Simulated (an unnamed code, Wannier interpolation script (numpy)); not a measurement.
# Strain and the Hall conductivities of Tc

How sensitive is the Hall response of Tc to the lattice?

Method: PBE, plane waves, spinors with spin–orbit coupling; Wannier interpolation on the unnamed code's states.

## 1. Set-up

The structure is hexagonal, space group P6_3/mmc (No. 194). The conventional cell has a = 2.740 Å, b = 2.740 Å, c = 4.398 Å, α = 90.00°, β = 90.00°, γ = 120.00°. Tc has 12 Tc at 2.71 to 2.74 Å nearest.

Coordinates:

```cif
data_structure
_symmetry_space_group_name_H-M 'P 1'
_symmetry_Int_Tables_number 1
_cell_length_a 2.7400
_cell_length_b 2.7400
_cell_length_c 4.3980
_cell_angle_alpha 90.000
_cell_angle_beta 90.000
_cell_angle_gamma 120.000
_cell_volume 28.59
loop_
_atom_site_label
_atom_site_type_symbol
_atom_site_fract_x
_atom_site_fract_y
_atom_site_fract_z
_atom_site_occupancy
Tc1 Tc 0.33333 0.66667 0.25000 1
Tc2 Tc 0.66667 0.33333 0.75000 1
```

The cell is taken from the Crystallography Open Database. 

## 2. Self-consistent run, the unnamed code

A spin Hall current needs spin–orbit coupling here, so the states are spinors from the start. The run fixes the density and the energy scale for the windows of the Wannier step. A path through the zone is solved too, as a test for the model.

The input, input.yaml:

```yaml
crystal:
  lattice:
    - [2.74, 0.0, 0.0]
    - [-1.37, 2.3729096064, 0.0]
    - [0.0, 0.0, 4.398]
  atoms:
    - { symbol: Tc, position: [0.3333333333, 0.6666666667, 0.25] }
    - { symbol: Tc, position: [0.6666666667, 0.3333333333, 0.75] }
kpoints:
  mp_grid: { grid: [9, 9, 5] }
  band_path:
    path:
      - [0.0, 0.0, 0.0]
      - [0.5, 0.0, 0.0]
      - [0.3333333333, 0.3333333333, 0.0]
      - [0.0, 0.0, 0.0]
      - [0.0, 0.0, 0.5]
      - [0.5, 0.0, 0.5]
    npoints: 15
scf:
  occupations: { method: fermi_dirac, width: 0.05 }
  n_extra_bands: 24
  max_iter: 120
hamiltonian:
  xc: pbe
magnetization:
  noncollinear: true
  spin_orbit: true
output:
  write_bands: true
  eigenvalues: true
checkpoint:
  write: ck
```

The run is started by

```
dft run input.yaml --threads 2 --pin off --max-ram 5120MiB --backend cpu --events-out ev --progress --plain --runs-dir out
```

Numbers of over 12 decimals in the logs are rounded to 6 here.

What it wrote:

```text
scf.n_extra_bands = 24 over 30 filled bands (N_el = 30.0): the run solves 54 bands
Engine: dft, aarch64-unknown-linux-gnu
Pseudopotentials: kind: paw_fr
Pseudopotential: Tc, paw, valence charge 15, recommended cutoff 500 eV (normal), Tc.paw
Functional definition: PBE
  parameter kappa = 0.804
  parameter beta = 0.066725
  exchange = pbe_x(kappa = kappa, mu = beta*pi^2/3)
  correlation = pbe_c(beta = beta)
[...]
k-point 0: bands = [... 26 lower, 21.4286, 21.4286, 21.6707, 21.6707, 22.2129, 22.2129, 22.3367, 22.3367, ... 20 higher]
  k-point 1: bands = [... 26 lower, 21.2066, 21.2066, 21.4164, 21.4164, 22.7565, 22.7565, 22.8391, 22.8391, ... 20 higher]
  k-point 2: bands = [... 26 lower, 20.7860, 20.7860, 20.9341, 20.9341, 21.0484, 21.0484, 23.7547, 23.7547, ... 20 higher]
  k-point 35: bands = [... 26 lower, 20.6058, 20.6058, 22.1324, 22.1324, 22.7026, 22.7026, 24.9602, 24.9602, ... 20 higher]
[key lines of the parts left out:]
SCF converged after 7 iterations
Magnetization: |M| = 0.0000 μB,  M = (+0.0000, +0.0000, +0.0000) μB
Free energy (F): -10796.994732 eV
Fermi energy:    22.465326 eV
```

It took 13 s on 2 threads of Arm Neoverse V2, shared host; peak memory 0.41 GiB; 26 s of CPU time.

This step gave:

| Item | Value |
| --- | --- |
| Fermi energy | 22.47 eV |

The run, held to time reversal, converged; its Fermi energy lies at 22.47 eV on this program's zero.

## 3. Overlaps and projections

The dense sums are done on a tight-binding model made from this coarse mesh. The frozen window covers the Fermi energy, where the model has to be best; the outer window reaches high to give the trial orbitals states to project on.

Trial orbitals: Tc 5s, Tc 5p and Tc 4d (36 spinor functions). The windows are counted from the Fermi energy of the run before: outer to 42.2 eV above it, frozen to 3.0 eV.

input.yaml, the sections that differ from step 2:

```yaml
kpoints:
  mp_grid: { grid: [9, 9, 5] }
checkpoint:
  read: ck
output:
  wannier:
    kmesh: [6, 6, 3]
    projections:
      - { species: Tc, l: s, shell: 5 }
      - { species: Tc, l: p, shell: 5 }
      - { species: Tc, l: d, shell: 4 }
    seedname: w
    disentanglement:
      window: [14.93, 64.7]
      frozen_window: [14.93, 25.47]
      conv_tol: 1.0e-07
      mix: 0.5
    minimise: true
    conv_tol: 1.0e-05
    max_iter: 1500
    write_tb: true
# crystal, scf, hamiltonian, magnetization: as in step 2
```

What it wrote:

```text
Tc: the file doesn't list 5p, so it is added from the neutral free atom; the dataset's partial waves leave at most 2.9e-5 of an orbital's norm unspanned inside its sphere
[...]
Crystal: 2 atoms, lattice volume = 28.595 Å³
Basis set: ecut = 500 eV, 713 PW (Γ)
Bands: 54, of which v1, the nominal top of the filled ones, is band 30 counted from 1 (29 counted from 0)
[...]
WARN: <dir> 3044 periodic images of 2492 elements of H(R) lie 4.88e-4 to 1.95e-3 Å beyond their element's nearest image, near the 9.77e-4 Å window within which an element is shared among its images; whether they share it moves the interpolated H(k) by 4.1e-2 eV (Frobenius norm, root mean square over the Brillouin zone); at the model's own mesh points H(k) does not change
[key lines of the parts left out:]
SCF converged after 2 iterations
Magnetization: |M| = 0.0000 μB,  M = (+0.0000, +0.0000, +0.0000) μB
Free energy (F): -10796.994732 eV
Fermi energy:    22.465320 eV
```

Wall time 59 s (2 threads); peak memory 0.92 GiB.

This step gave:

| Quantity | Value |
| --- | --- |
| gauge-invariant spread | 30.28 Å² |
| total spread | 35.11 Å² |
| line searches of the spread | 48 |
| subspace iterations | 556 |
| mean miss of frozen states between mesh points | 0.005707 eV |

## 4. Interpolation on dense meshes

Now the model is summed over the zone. Several meshes show the convergence; the finer ones use the symmetry of the state to skip equivalent points.

A script picks the subspace from the projections, lowers the spread by a short descent, and takes spin and orbital operators from the orthonormalised projections. Pairs of states closer than 0.02 eV are damped in the spin and orbital sums (the key broadening serves the optics alone). Meshes are rounded to multiples of the Wannier mesh, and the results are averaged over the point group, which imposes its zeros and equalities. The tops of the windows are set anew from the energies on the Wannier mesh. 

The input, berry.in:

```
seed = w
model = projections
fermi_energy = 22.46533
temperature = 100
threads = 2
electrons = 14
meshes = 24 24 12  48 48 24  66 66 33
reduce_mesh = true
outer_window = 14.93 63.97
frozen_window = 14.93 25.47
subspace_iterations = 15
spread_steps = 150
start = atomic
broadening = 0.05
bands_file = bands.tsv
path = 0 0 0  0.5 0 0  0.33333333 0.33333333 0  0 0 0  0 0 0.5  0.5 0 0.5
check_window = 1.5
```

The run is started by

```
python berry.py berry.in
```

What it wrote:

```text
Wannier interpolation of Berry-phase quantities

 bands 88, functions 36, k-points 108 (6 6 3), neighbours 8
 states in the outer window: 64 to 70; frozen: 16 to 24
 subspace: Omega_I = 32.2852 A^2 after 15 iterations; least singular value of the projections 4.43e-02; spread descent 150 steps; share on the trial orbitals 0.9867
 total spread 42.7461 A^2
   n      centre (A)                     spread (A^2)
   1    0.5734    2.0435    0.8249     1.3818
   2    0.5923    2.0454    0.8609     1.3846
   3    0.7719    0.3220    3.5246     1.3882
   4    1.9084    0.3104    3.5971     1.3758
   5    0.0579    1.9352    1.6252     1.3360
   6    0.0312    1.9195    1.6224     1.3609
[...]
sums are averaged over 48 operations of the point group (24 with time reversal)
 Fermi level of the model for 14 electrons at 100 K: 22.3783 eV (-87 meV from the typed one)

 bands on the path within 1.5 eV of the Fermi level: miss against the run's own, r.m.s. 11.7 meV, largest 72 meV (1111 levels)
 model ready after 31 s

 anomalous Hall conductivity at the Fermi level (S/cm)
   mesh            T = 0: yz          zx          xy    |  T: yz          zx          xy       seconds   points summed
   24   24   12          0.0         0.0         0.0  |         0.0         0.0         0.0       8.6      6912
   48   48   24          0.0         0.0         0.0  |         0.0         0.0         0.0       6.7      5400
   66   66   33          0.0         0.0         0.0  |         0.0         0.0         0.0      12.8     10368
 mesh 24 24 12: spin Hall z:xy x:yz y:zx    -406.4     -55.3     -93.3; orbital    5555.1    6906.7    5326.9; Nernst   0.000   0.000   0.000
 mesh 48 48 24: spin Hall z:xy x:yz y:zx    -248.4     -87.4     -75.9; orbital    5457.8    6956.8    5251.1; Nernst   0.000   0.000   0.000
 mesh 66 66 33: spin Hall z:xy x:yz y:zx    -122.7     -49.1     -79.0; orbital    5504.8    6855.0    5232.7; Nernst   0.000   0.000   0.000
 largest part removed by the averaging on the shifted mesh 24 24 12 (noise of model and mesh): ahc 78, shc 66, ohc 527

 at the Fermi level, T = 100 K: states below 14.003, density of states 1.851 /eV a cell
[...]
plasma energies xx yy zz (eV):    7.083    7.083    9.129
[...]
spin Hall conductivity ((hbar/e) S/cm); rows current, columns field
   x         0.0        0.0        0.0
             0.0        0.0      -49.1
             0.0       79.0        0.0
   y         0.0        0.0       49.1
             0.0        0.0        0.0
           -79.0        0.0        0.0
   z         0.0     -122.7        0.0
           122.7        0.0        0.0
             0.0        0.0        0.0
 orbital (atom-centred) Hall conductivity ((hbar/e) S/cm); rows current, columns field
   x         0.0        0.0        0.0
             0.0        0.0     6855.0
             0.0    -5232.7        0.0
   y         0.0        0.0    -6855.0
             0.0        0.0        0.0
          5232.7        0.0        0.0
   z         0.0     5504.8        0.0
         -5504.8        0.0        0.0
             0.0        0.0        0.0
[...]
done after 59 s
```

Wall time 59 s (2 threads); peak memory 0.55 GiB; 91 s of CPU time.

Counting electrons on the dense mesh moves the Fermi energy by -87 meV from the typed one; the mesh and smearing of the self-consistent run and the miss of the model all enter. All sums of the script use the moved value.

The model follows the run's bands within 1.5 eV of the Fermi energy to 12 meV r.m.s. and 72 meV at worst, inside the 50 and 400 meV that were set as limits.

On the meshes from coarse to fine the spin Hall component z:xy at 100 K reads -406, -248 and -123 (hbar/e) S/cm. The last step changes it by about 102 %, so the sum is not converged.

T = 100 K, mesh [66, 66, 33]. Spin Hall conductivity against shift of the Fermi energy, zero at the neutral filling; values in (hbar/e) S/cm:

| shift of the Fermi energy (eV) | z:xy | x:yz | y:zx |
| --- | --- | --- | --- |
| -1.50 | -876 | -915 | -979 |
| -1.35 | -790 | -998 | -1120 |
| -1.20 | -731 | -765 | -882 |
| -1.05 | -77.5 | -645 | -668 |
| -0.95 | 380 | -295 | -209 |
| -0.80 | 61.7 | -425 | -482 |
| -0.65 | -153 | -301 | -342 |
| -0.50 | -80.7 | -279 | -201 |
| -0.35 | -186 | -196 | -335 |
| -0.20 | -365 | -266 | -348 |
| -0.05 | -259 | 224 | 153 |
| 0.00 | -123 | -49.1 | -79 |
| 0.05 | -106 | -20.7 | -119 |
| 0.20 | -206 | 104 | 12.5 |
| 0.35 | -144 | 162 | 163 |
| 0.50 | -159 | 49.5 | 167 |
| 0.65 | -146 | 53.5 | 123 |
| 0.80 | -175 | -78.7 | -8.7 |
| 0.95 | -132 | -58.9 | -12.2 |
| 1.05 | -76.6 | -74.8 | 81.4 |
| 1.20 | -12.2 | -59.6 | 55.6 |
| 1.35 | 62.9 | -20.9 | 47.7 |
| 1.50 | 130 | 70.8 | 79.9 |

## 5. Self-consistent run, the unnamed code

The cell is changed (volume strain -0.060, counted from the unstrained cell), and the chain is run anew.

The cell differs from the one that the last finished run ended in (a 2.740 → 2.684 Å, b 2.740 → 2.684 Å, c 4.398 → 4.308 Å).

input.yaml, the sections that differ from step 3:

```yaml
crystal:
  lattice:
    - [2.68406594, 0.0, 0.0]
    - [-1.34203297, 2.32446929, 0.0]
    - [0.0, 0.0, 4.30821971]
  atoms:
    - { symbol: Tc, position: [0.3333333333, 0.6666666667, 0.25] }
    - { symbol: Tc, position: [0.6666666667, 0.3333333333, 0.75] }
kpoints:
  mp_grid: { grid: [9, 9, 5] }
  band_path:
    path:
      - [0.0, 0.0, 0.0]
      - [0.5, 1.0e-10, 0.0]
      - [0.3333333333, 0.3333333334, 0.0]
      - [0.0, 0.0, 0.0]
      - [0.0, 0.0, 0.5]
      - [0.5, 1.0e-10, 0.5]
    npoints: 15
output:
  write_bands: true
  eigenvalues: true
checkpoint:
  write: ck
# scf, hamiltonian, magnetization: as in step 3
```

The run is started by

```
dft run input.yaml --threads 2 --pin off --max-ram 5120MiB --backend cpu --events-out ev --progress --plain --runs-dir out
```

What it wrote:

```text
[...]
Crystal: 2 atoms, lattice volume = 26.879 Å³
Basis set: ecut = 500 eV, 687 PW (Γ)
Bands: 54, of which v1, the nominal top of the filled ones, is band 30 counted from 1 (29 counted from 0)
Symmetry: 24 space group operations + 24 with time reversal
[...]
k-points: 36 of 405
Projection manifold: j_resolved (fully-relativistic pseudo-atomic orbitals)
[...]
k-point 0: bands = [... 26 lower, 23.0358, 23.0358, 23.2770, 23.2770, 23.8830, 23.8830, 24.0078, 24.0078, ... 20 higher]
  k-point 1: bands = [... 26 lower, 22.7891, 22.7891, 22.9981, 22.9981, 24.4769, 24.4769, 24.5609, 24.5609, ... 20 higher]
  k-point 2: bands = [... 26 lower, 22.3259, 22.3259, 22.4886, 22.4886, 22.7211, 22.7211, 25.5767, 25.5767, ... 20 higher]
  k-point 35: bands = [... 26 lower, 22.1967, 22.1967, 23.7923, 23.7923, 24.3917, 24.3917, 26.8886, 26.8886, ... 20 higher]
[key lines of the parts left out:]
SCF converged after 6 iterations
Magnetization: |M| = 0.0000 μB,  M = (+0.0000, +0.0000, +0.0000) μB
Free energy (F): -10796.845905 eV
Fermi energy:    24.193305 eV
```

It took 12 s on 2 threads; peak memory 0.4 GiB.

This step gave:

- Fermi energy: 24.19 eV

The run, held to time reversal, converged; its Fermi energy lies at 24.19 eV on this program's zero.

## 6. Wannier functions

The Wannier step is made anew for this run.

Trial orbitals: Tc 5s, Tc 5p and Tc 4d (36 spinor functions). The windows are counted from the Fermi energy of the run before: outer to 44.0 eV above it, frozen to 3.0 eV.

input.yaml, the sections that differ from step 5:

```yaml
kpoints:
  mp_grid: { grid: [9, 9, 5] }
checkpoint:
  read: ck
output:
  wannier:
    kmesh: [6, 6, 3]
    projections:
      - { species: Tc, l: s, shell: 5 }
      - { species: Tc, l: p, shell: 5 }
      - { species: Tc, l: d, shell: 4 }
    seedname: w
    disentanglement:
      window: [16.39, 68.21]
      frozen_window: [16.39, 27.19]
      conv_tol: 1.0e-07
      mix: 1.0
    minimise: true
    conv_tol: 1.0e-05
    max_iter: 1500
    write_tb: true
# crystal, scf, hamiltonian, magnetization: as in step 5
```

What it wrote:

```text
[...]
Crystal: 2 atoms, lattice volume = 26.879 Å³
Basis set: ecut = 500 eV, 687 PW (Γ)
Bands: 54, of which v1, the nominal top of the filled ones, is band 30 counted from 1 (29 counted from 0)
Symmetry: 24 space group operations + 24 with time reversal
[...]
k-points: 36 of 405
Projection manifold: j_resolved (fully-relativistic pseudo-atomic orbitals)
[...]
k-point 1: bands = [... 26 lower, 22.7891, 22.7891, 22.9981, 22.9981, 24.4769, 24.4769, 24.5609, 24.5609, ... 20 higher]
  k-point 2: bands = [... 26 lower, 22.3259, 22.3259, 22.4886, 22.4886, 22.7211, 22.7211, 25.5767, 25.5767, ... 20 higher]
  k-point 35: bands = [... 26 lower, 22.1967, 22.1967, 23.7923, 23.7923, 24.3917, 24.3917, 26.8886, 26.8886, ... 20 higher]
[...]
[key lines of the parts left out:]
SCF converged after 2 iterations
Magnetization: |M| = 0.0000 μB,  M = (+0.0000, +0.0000, +0.0000) μB
Free energy (F): -10796.845905 eV
Fermi energy:    24.193304 eV
```

Wall time 50 s (2 threads); peak memory 0.9 GiB.

This step gave:

```
gauge-invariant spread                         : 29.70 Å²
total spread                                   : 34.30 Å²
line searches of the spread                    : 40
subspace iterations                            : 278
mean miss of frozen states between mesh points : 0.007624 eV
```

## 7. Sums over the zone

The script again builds its own model from the overlaps and sums it.

The input, berry.in:

```
seed = w
model = projections
fermi_energy = 24.19331
temperature = 100
threads = 2
electrons = 14
meshes = 24 24 12  48 48 24  72 72 36
reduce_mesh = true
outer_window = 16.39 67.05
frozen_window = 16.39 27.19
subspace_iterations = 15
spread_steps = 150
start = atomic
l_leaves_out = 3 4  # p shells of the metals
broadening = 0.05
bands_file = bands.tsv
path = 0 0 0  0.5 1e-10 0  0.33333333 0.33333333 0  0 0 0  0 0 0.5  0.5 1e-10 0.5
check_window = 1.5
```

The run is started by

```
python berry.py berry.in
```

What it wrote:

```text
Wannier interpolation of Berry-phase quantities

 bands 88, functions 36, k-points 108 (6 6 3), neighbours 8
 states in the outer window: 64 to 70; frozen: 14 to 24
 subspace: Omega_I = 31.9496 A^2 after 15 iterations; least singular value of the projections 3.86e-02; spread descent 150 steps; share on the trial orbitals 0.9859
 total spread 42.4326 A^2
   n      centre (A)                     spread (A^2)
   1   -0.6383    1.9678    1.3083     1.3991
   2    0.5760    2.0255    1.3463     1.3978
   3    1.9896    0.3623    3.0210     1.3887
   4    1.9810    0.3799    2.9859     1.3932
   5   -0.0209    1.8869    0.5513     1.3354
   6    0.0451    1.8967    0.5368     1.3632
[...]
sums are averaged over 48 operations of the point group (24 with time reversal)
 Fermi level of the model for 14 electrons at 100 K: 24.0821 eV (-111 meV from the typed one)

 bands on the path within 1.5 eV of the Fermi level: miss against the run's own, r.m.s. 12.1 meV, largest 64 meV (976 levels)
 model ready after 31 s

 anomalous Hall conductivity at the Fermi level (S/cm)
   mesh            T = 0: yz          zx          xy    |  T: yz          zx          xy       seconds   points summed
   24   24   12          0.0         0.0         0.0  |         0.0         0.0         0.0       8.9      6912
   48   48   24          0.0         0.0         0.0  |         0.0         0.0         0.0       7.0      5400
   72   72   36          0.0         0.0         0.0  |         0.0         0.0         0.0      18.9     14364
 mesh 24 24 12: spin Hall z:xy x:yz y:zx    -385.4     -35.5     -86.5; orbital    4326.2    5650.7    4266.0; Nernst   0.000   0.000   0.000
 mesh 48 48 24: spin Hall z:xy x:yz y:zx    -199.1     -45.3     -13.2; orbital    4295.0    5623.4    4312.1; Nernst   0.000   0.000   0.000
 mesh 72 72 36: spin Hall z:xy x:yz y:zx    -154.7     -48.7     -54.5; orbital    4269.4    5651.3    4299.9; Nernst   0.000   0.000   0.000
 largest part removed by the averaging on the shifted mesh 24 24 12 (noise of model and mesh): ahc 26, shc 82, ohc 537

 at the Fermi level, T = 100 K: states below 14.002, density of states 1.782 /eV a cell
[...]
plasma energies xx yy zz (eV):    8.251    8.251    9.146
[...]
spin Hall conductivity ((hbar/e) S/cm); rows current, columns field
   x         0.0        0.0        0.0
             0.0        0.0      -48.7
             0.0       54.5        0.0
   y         0.0        0.0       48.7
             0.0        0.0        0.0
           -54.5        0.0        0.0
   z         0.0     -154.7        0.0
           154.7        0.0        0.0
             0.0        0.0        0.0
 orbital (atom-centred) Hall conductivity ((hbar/e) S/cm); rows current, columns field
   x         0.0        0.0        0.0
             0.0        0.0     5651.3
             0.0    -4299.9        0.0
   y         0.0        0.0    -5651.3
             0.0        0.0        0.0
          4299.9        0.0        0.0
   z         0.0     4269.4        0.0
         -4269.4        0.0        0.0
             0.0        0.0        0.0
[...]
done after 65 s
```

Elapsed: 66 s, on 2 threads; peak memory 0.55 GiB.

Counting electrons on the dense mesh moves the Fermi energy by -111 meV from the typed one; the mesh and smearing of the self-consistent run and the miss of the model all enter. All sums of the script use the moved value.

The model follows the run's bands within 1.5 eV of the Fermi energy to 12 meV r.m.s. and 64 meV at worst, inside the 50 and 400 meV that were set as limits.

On the meshes from coarse to fine the spin Hall component z:xy at 100 K reads -385, -199 and -155 (hbar/e) S/cm. The last step changes it by about 29 %, so the sum is not converged.

(Part 1 of 2 ends here.)

[Logs and program files are shortened in this print: banners, set-up blocks, solver, clock and traceback lines can be left out without a mark of their own.]

[Logs are printed without paths, hosts, clocks, repeated set-up lines and the standing remarks that a program may print on its own settings, such as how far it seeks lower states.]

[Hosts, paths, dates, database ids (printed as entryN), source tags and the programs' standing remarks are cut or masked in the printed files.]

[Where a cell is said to come from a database of computed structures, the database is the Materials Project.]

[Lattice constants of own cells that a recipe calls measured were typed without a cited source.]
